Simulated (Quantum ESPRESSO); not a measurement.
# Bands by layer and vacuum level of monolayer CrBr2, part 2 of 6

Wanted: the bands by layer, the work function or ionisation potential, and valence spectra of monolayer CrBr2.

Quantum ESPRESSO 7.5; DFT, PBEsol, plane waves, ultrasoft GBRV pseudopotentials, scalar-relativistic.

So far, gap on the k-mesh (eV): step 2 (the crystal that the slab is cut from) 0.396.

## (3) Relaxing the atoms

System of this step: CrBr2. The cell holds 3 atoms: 2 Br and 1 Cr. Cell: a = 4.168 Å, b = 4.168 Å, c = 18.016 Å, α = 90.0°, β = 90.0°, γ = 52.1°. It derives from CrBr2. How the cell was made: sheets cut from a layered crystal; 1 sheet. Regions: L1, 1 atom (1 Br); L2, 1 atom (1 Cr); L3, 1 atom (1 Br). Vacuum lies along c.

Levels and vacuum steps follow bond lengths, so the atoms are relaxed first. A dispersion term is on.

relax.in reads:

```
&control
  calculation = 'relax'
  prefix = 'pes'
  outdir = './tmp'
  pseudo_dir = './pp'
  tprnfor = .true.
  nstep = 45
  forc_conv_thr = 0.00117
/
&system
  ibrav = 0
  nat = 3
  ntyp = 2
  ecutwfc = 40.0
  ecutrho = 200.0
  occupations = 'smearing'
  nbnd = 23
  smearing = 'fd'
  degauss = 0.00367
  nspin = 2
  starting_magnetization(2) = 0.214
  vdw_corr = 'dft-d3'
  dftd3_version = 4
/
&electrons
  conv_thr = 1.8e-08
  mixing_beta = 0.3
  electron_maxstep = 120
  mixing_mode = 'local-TF'
/
&ions
/
ATOMIC_SPECIES
Br 79.9040 br_pbesol_v1.4.uspp.F.UPF
Cr 51.9961 cr_pbesol_v1.5.uspp.F.UPF
CELL_PARAMETERS angstrom
 4.168369985 0.000000000 0.000000000
 2.559701645 3.289868663 0.000000000
 0.000000000 0.000000000 18.016079307
ATOMIC_POSITIONS crystal
Br 0.526088112 0.526088112 0.583705207
Cr 0.902949099 0.902949099 0.500000000
Br 0.279810087 0.279810087 0.416294793
K_POINTS automatic
10 10 1 0 0 0
```

On the command line:

```bash
OMP_NUM_THREADS=1 mpirun -n 4 pw.x -nk 4 -in relax.in > relax.out
```

What it wrote:

```text
[banner, memory and clock lines left out]
Program PWSCF v.7.5 starts

          URL

     G-vector sticks info

     bravais-lattice index     =            0
     lattice parameter (alat)  =       7.8771  a.u.
     unit-cell volume          =    1667.2538 (a.u.)^3
     number of atoms/cell      =            3
     number of atomic types    =            2
     number of electrons       =        28.00
     number of Kohn-Sham states=           23
     kinetic-energy cutoff     =      40.0000  Ry
     charge density cutoff     =     200.0000  Ry
     scf convergence threshold =      1.8E-08
     mixing beta               =       0.3000
     number of iterations used =            8  local-TF  mixing
     energy convergence thresh.=      1.0E-04
     force convergence thresh. =      1.2E-03
     Exchange-correlation= SLA  PW   PSX  PSC
                           (   1   4  10   8   0   0   0)
     nstep                     =           45

     celldm(1)=   7.877078  celldm(2)=   0.000000  celldm(3)=   0.000000
     celldm(4)=   0.000000  celldm(5)=   0.000000  celldm(6)=   0.000000

     crystal axes: (cart. coord. in units of alat)
               a(1) = (   1.000000   0.000000   0.000000 )
               a(2) = (   0.614077   0.789246   0.000000 )
               a(3) = (   0.000000   0.000000   4.322092 )

     reciprocal axes: (cart. coord. in units 2 pi/alat)
               b(1) = (  1.000000 -0.778056  0.000000 )
               b(2) = (  0.000000  1.267032  0.000000 )
               b(3) = (  0.000000  0.000000  0.231369 )

     PseudoPot. # 1 for Br read from file:
     ./pp/br_pbesol_v1.4.uspp.F.UPF
     Pseudo is Ultrasoft + core correction, Zval =  7.0
     Generated by new atomic code, or converted to UPF format
     Using radial grid of  879 points,  6 beta functions with:
                l(1) =   0
                l(2) =   0
                l(3) =   1
                l(4) =   1
                l(5) =   2
                l(6) =   2
     Q(r) pseudized with  8 coefficients,  rinner =    1.200   1.200   1.200
                                                       1.200   1.200

     PseudoPot. # 2 for Cr read from file:
     ./pp/cr_pbesol_v1.5.uspp.F.UPF
     Pseudo is Ultrasoft + core correction, Zval = 14.0
     Generated by new atomic code, or converted to UPF format
     Using radial grid of  857 points,  6 beta functions with:
                l(1) =   0
                l(2) =   0
                l(3) =   1
                l(4) =   1
                l(5) =   2
                l(6) =   2
     Q(r) pseudized with  8 coefficients,  rinner =    0.950   0.950   0.950
                                                       0.950   0.950

     atomic species   valence    mass     pseudopotential
     Br                7.00    79.90400     Br( 1.00)
     Cr               14.00    51.99610     Cr( 1.00)

     Starting magnetic structure
     atomic species   magnetization
     Br              0.000
     Cr              0.214

     No symmetry found

   Cartesian axes

     site n.     atom                  positions (alat units)
         1        Br     tau(   1) = (   0.8491469   0.4152129   2.5228277  )
         2        Cr     tau(   2) = (   1.4574297   0.7126488   2.1610461  )
         3        Br     tau(   3) = (   0.4516351   0.2208389   1.7992645  )

     DFT-D3 Dispersion Correction (3-body terms):
       Reference C6 values for interpolation:

         atom   Coordination number   C6
         Cr         0.000          1381.48
         Cr         1.827           571.38
         Cr        10.619           306.69
         Br         0.000           334.26
         Br         0.997           338.48

       Values used:

         atom   Coordination number  R0_AB[au]  C6      C8
         Br         2.466            3.181    338.47  21401.43
         Cr         4.410            3.252    571.38  52732.00
         Br         2.466            3.181    338.47  21401.43

         Molecular C6 ( Ry / a.u.^6 ) =      3615.53

     number of k points=    52  Fermi-Dirac smearing, width (Ry)=  0.0037
                       cart. coord. in units 2pi/alat
        k(    1) = (   0.0000000   0.0000000   0.0000000), wk =   0.0100000
        k(    2) = (   0.0000000   0.1267032   0.0000000), wk =   0.0200000
        k(    3) = (   0.0000000   0.2534065   0.0000000), wk =   0.0200000
        k(    4) = (   0.0000000   0.3801097   0.0000000), wk =   0.0200000
        k(    5) = (   0.0000000   0.5068129   0.0000000), wk =   0.0200000
        k(    6) = (   0.0000000  -0.6335162   0.0000000), wk =   0.0100000
        k(    7) = (   0.1000000  -0.0778056   0.0000000), wk =   0.0200000
        k(    8) = (   0.1000000   0.0488976   0.0000000), wk =   0.0200000
        k(    9) = (   0.1000000   0.1756009   0.0000000), wk =   0.0200000
        k(   10) = (   0.1000000   0.3023041   0.0000000), wk =   0.0200000
        k(   11) = (   0.1000000   0.4290073   0.0000000), wk =   0.0200000
        k(   12) = (   0.1000000  -0.7113218   0.0000000), wk =   0.0200000
        k(   13) = (   0.1000000  -0.5846185   0.0000000), wk =   0.0200000
        k(   14) = (   0.1000000  -0.4579153   0.0000000), wk =   0.0200000
        k(   15) = (   0.1000000  -0.3312121   0.0000000), wk =   0.0200000
        k(   16) = (   0.1000000  -0.2045088   0.0000000), wk =   0.0200000
[...]
k(   45) = (   0.4000000  -0.5646288   0.0000000), wk =   0.0200000
        k(   46) = (   0.4000000  -0.4379256   0.0000000), wk =   0.0200000
        k(   47) = (  -0.5000000   0.3890279   0.0000000), wk =   0.0100000
        k(   48) = (  -0.5000000   0.5157312   0.0000000), wk =   0.0200000
        k(   49) = (  -0.5000000   0.6424344   0.0000000), wk =   0.0200000
        k(   50) = (  -0.5000000   0.7691376   0.0000000), wk =   0.0200000
        k(   51) = (  -0.5000000   0.8958409   0.0000000), wk =   0.0200000
        k(   52) = (  -0.5000000  -0.2444882   0.0000000), wk =   0.0100000

     Dense  grid:    79697 G-vectors     FFT dimensions: (  36,  36, 160)

     Smooth grid:    56905 G-vectors     FFT dimensions: (  32,  32, 144)

     Check: negative core charge=   -0.000001
     Generating pointlists ...
     new r_m :   0.2519 (alat units)  1.9839 (a.u.) for type    1
     new r_m :   0.2519 (alat units)  1.9839 (a.u.) for type    2

     Initial potential from superposition of free atoms

     starting charge      26.9999, renormalised to      28.0000

     negative rho (up, down):  8.655E-04 5.615E-04
     Starting wfcs are   18 randomized atomic wfcs +    5 random wfcs

[...]
Magnetic moment per site  (integrated on atomic sphere of radius R)
     atom   1 (R=0.248)  charge=  4.7508  magn= -0.0167
     atom   2 (R=0.248)  charge= 12.0731  magn=  3.4674
     atom   3 (R=0.248)  charge=  4.7508  magn= -0.0167

     End of self-consistent calculation

     Number of k-points >= 100: set verbosity='high' to print the bands.

     the Fermi energy is    -1.2214 ev

!    total energy              =    -256.56972071 Ry
[...]
smearing contrib. (-TS)   =      -0.00001981 Ry
     internal energy E=F+TS    =    -256.56970090 Ry

     The total energy is F=E-TS. E is the sum of the following terms:
     one-electron contribution =    -822.93901313 Ry
     hartree contribution      =     412.33272008 Ry
     xc contribution           =     -61.75114242 Ry
     ewald contribution        =     215.82403447 Ry
     DFT-D3 Dispersion         =      -0.03629991 Ry

[...]
convergence has been achieved in   8 iterations

[...]
Forces acting on atoms (cartesian axes, Ry/au):

     atom    1 type  1   force =     0.00144496    0.00070691    0.00061217
     atom    2 type  2   force =    -0.00000217   -0.00000155   -0.00000689
     atom    3 type  1   force =    -0.00144280   -0.00070535   -0.00060527

     Total force =     0.002431     Total SCF correction =     0.000014
     Energy error            =      7.5E-05 Ry
     Gradient error          =      1.4E-03 Ry/Bohr

     number of scf cycles    =  12
     number of bfgs steps    =  11

     energy             old  =    -256.5696454146 Ry
     energy             new  =    -256.5697207053 Ry

     CASE: energy            _new < energy            _old

     new trust radius        =       0.0384903142 bohr
     new conv_thr            =       0.0000000002 Ry

ATOMIC_POSITIONS (crystal)
Br               0.5313667051        0.5313657895        0.5788775469
Cr               0.9029498068        0.9029504453        0.5000003536
Br               0.2745307862        0.2745310632        0.4211220994

     XML data file
     NEW-OLD atomic charge density approx. for the potential

     Check: negative core charge=   -0.000001

[...]
Generating pointlists ...

     per-process dynamical memory:   151.4 Mb

     Self-consistent Calculation

[...]
Threshold (ethr) on eigenvalues was too large:
     Diagonalizing with lowered threshold

[...]
total energy              =    -256.56978310 Ry
[...]
iteration #  2     ecut=    40.00 Ry     beta= 0.30
     Davidson diagonalization with overlap
     ethr =  7.63E-08,  avg # of iterations =  1.1

[...]
total energy              =    -256.56977589 Ry
     estimated scf accuracy    <       0.00001320 Ry

     total magnetization       =     4.00 Bohr mag/cell
     absolute magnetization    =     4.20 Bohr mag/cell

     iteration #  3     ecut=    40.00 Ry     beta= 0.30
     Davidson diagonalization with overlap
     ethr =  4.71E-08,  avg # of iterations =  2.0

     negative rho (up, down):  2.045E-03 4.915E-03

     total energy              =    -256.56978366 Ry
     estimated scf accuracy    <       0.00000042 Ry

     total magnetization       =     4.00 Bohr mag/cell
     absolute magnetization    =     4.20 Bohr mag/cell

     iteration #  4     ecut=    40.00 Ry     beta= 0.30
     Davidson diagonalization with overlap
     ethr =  1.49E-09,  avg # of iterations =  5.6

     negative rho (up, down):  2.063E-03 4.928E-03

     total energy              =    -256.56978544 Ry
     estimated scf accuracy    <       0.00000005 Ry

     total magnetization       =     4.00 Bohr mag/cell
     absolute magnetization    =     4.20 Bohr mag/cell

     iteration #  5     ecut=    40.00 Ry     beta= 0.30
     Davidson diagonalization with overlap
     ethr =  1.91E-10,  avg # of iterations =  3.1

     negative rho (up, down):  2.059E-03 4.950E-03

     total energy              =    -256.56978643 Ry
     estimated scf accuracy    <       0.00000004 Ry

     total magnetization       =     4.00 Bohr mag/cell
     absolute magnetization    =     4.20 Bohr mag/cell

     iteration #  6     ecut=    40.00 Ry     beta= 0.30
     Davidson diagonalization with overlap
     ethr =  1.33E-10,  avg # of iterations =  2.4

     negative rho (up, down):  2.070E-03 4.960E-03

     total energy              =    -256.56978675 Ry
     estimated scf accuracy    <          2.1E-09 Ry

     total magnetization       =     4.00 Bohr mag/cell
     absolute magnetization    =     4.20 Bohr mag/cell

     iteration #  7     ecut=    40.00 Ry     beta= 0.30
     Davidson diagonalization with overlap
     ethr =  7.38E-12,  avg # of iterations =  5.8

     negative rho (up, down):  2.082E-03 4.965E-03

     total energy              =    -256.56978684 Ry
     estimated scf accuracy    <          8.2E-10 Ry

     total magnetization       =     4.00 Bohr mag/cell
     absolute magnetization    =     4.20 Bohr mag/cell

     iteration #  8     ecut=    40.00 Ry     beta= 0.30
     Davidson diagonalization with overlap
     ethr =  2.93E-12,  avg # of iterations =  1.9

     negative rho (up, down):  2.092E-03 4.965E-03

     total energy              =    -256.56978684 Ry
     estimated scf accuracy    <          3.9E-10 Ry

     total magnetization       =     4.00 Bohr mag/cell
     absolute magnetization    =     4.20 Bohr mag/cell

     iteration #  9     ecut=    40.00 Ry     beta= 0.30
     Davidson diagonalization with overlap
     ethr =  1.41E-12,  avg # of iterations =  3.6

     negative rho (up, down):  2.106E-03 4.977E-03

     Magnetic moment per site  (integrated on atomic sphere of radius R)
     atom   1 (R=0.248)  charge=  4.7501  magn= -0.0166
     atom   2 (R=0.248)  charge= 12.0716  magn=  3.4682
     atom   3 (R=0.248)  charge=  4.7502  magn= -0.0166

     End of self-consistent calculation

     Number of k-points >= 100: set verbosity='high' to print the bands.

     the Fermi energy is    -1.2175 ev

!    total energy              =    -256.56978701 Ry
     estimated scf accuracy    <          9.9E-11 Ry
     smearing contrib. (-TS)   =      -0.00002537 Ry
     internal energy E=F+TS    =    -256.56976163 Ry

     The total energy is F=E-TS. E is the sum of the following terms:
     one-electron contribution =    -824.14182525 Ry
     hartree contribution      =     412.93390988 Ry
     xc contribution           =     -61.75171635 Ry
     ewald contribution        =     216.42620126 Ry
     DFT-D3 Dispersion         =      -0.03633117 Ry

     total magnetization       =     4.00 Bohr mag/cell
     absolute magnetization    =     4.20 Bohr mag/cell

     convergence has been achieved in   9 iterations

     negative rho (up, down):  2.106E-03 4.977E-03

     Forces acting on atoms (cartesian axes, Ry/au):

     atom    1 type  1   force =     0.00062251    0.00030493    0.00051311
     atom    2 type  2   force =    -0.00000224   -0.00000174   -0.00000639
     atom    3 type  1   force =    -0.00062027   -0.00030318   -0.00050672

     Total force =     0.001215     Total SCF correction =     0.000012
     Energy error            =      6.6E-05 Ry
     Gradient error          =      6.2E-04 Ry/Bohr

     bfgs converged in  13 scf cycles and  12 bfgs steps
     (criteria: energy <  1.0E-04 Ry, force <  1.2E-03 Ry/Bohr)

     End of BFGS Geometry Optimization

     Final energy             =    -256.5697870077 Ry

     File ./tmp/pes.bfgs deleted, as requested
Begin final coordinates

ATOMIC_POSITIONS (crystal)
Br               0.5313667051        0.5313657895        0.5788775469
Cr               0.9029498068        0.9029504453        0.5000003536
Br               0.2745307862        0.2745310632        0.4211220994
End final coordinates

     XML data file, charge density, pseudopotentials, collected wavefunctions

                                        0.00s GPU  (   17330 calls)
```

Wall time 18 min (4 MPI ranks of Arm Neoverse V1, shared host); 71 min of CPU time.

Step by step:

| step | energy less that of the first step (eV) | largest force (eV/Å) |
| --- | --- | --- |
| 1 | 0.0000 | 0.4223 |
| 2 | -0.0069 | 0.3654 |
| 3 | -0.0132 | 0.3016 |
| 4 | -0.0205 | 0.2049 |
| 5 | -0.0261 | 0.0742 |
| 6 | -0.0267 | 0.0644 |
| 7 | -0.0269 | 0.0661 |
| 8 | -0.0271 | 0.0667 |
| 9 | -0.0275 | 0.0659 |
| 10 | -0.0282 | 0.0630 |
| 11 | -0.0290 | 0.0565 |
| 12 | -0.0300 | 0.0443 |
| 13 | -0.0309 | 0.0222 |

The atoms that moved most (Å):

| atom | dx | dy | dz | length |
| --- | --- | --- | --- | --- |
| Br1 | 0.036 | 0.017 | -0.087 | 0.096 |
| Br3 | -0.036 | -0.017 | 0.087 | 0.096 |

The relaxed structure:

```xyz
3
Lattice="4.1684 0.0000 0.0000 2.5597 3.2899 0.0000 0.0000 0.0000 18.0161" Properties=species:S:1:pos:R:3
Br    3.5751    1.7481   10.4291
Cr    6.0751    2.9706    9.0080
Br    1.8471    0.9032    7.5870
```

Numbers from this step:

```yaml
free_energy: -3490.8098 eV
fermi_energy: -1.218 eV
absolute_magnetization: 4.2 μB
site_moments: -0.0166, 3.468, -0.0166 μB
gap_on_the_k_mesh: 0.5632 eV
```

The relaxation ends 10 meV an atom lower, with a largest force of 0.022 eV/Å.

[end of part 2 of 6]

[Logs are printed without paths, hosts, clocks, repeated set-up lines and the standing remarks that a program may print on its own settings, such as how far it seeks lower states.]

[Hosts, paths, dates, database ids (printed as entryN), source tags and the programs' standing remarks are cut or masked in the printed files.]

[Maps of the electrostatic potential energy from the unnamed code leave out the sawtooth potential of an applied field or a dipole correction, so their vacuum need not be flat; work functions include it.]
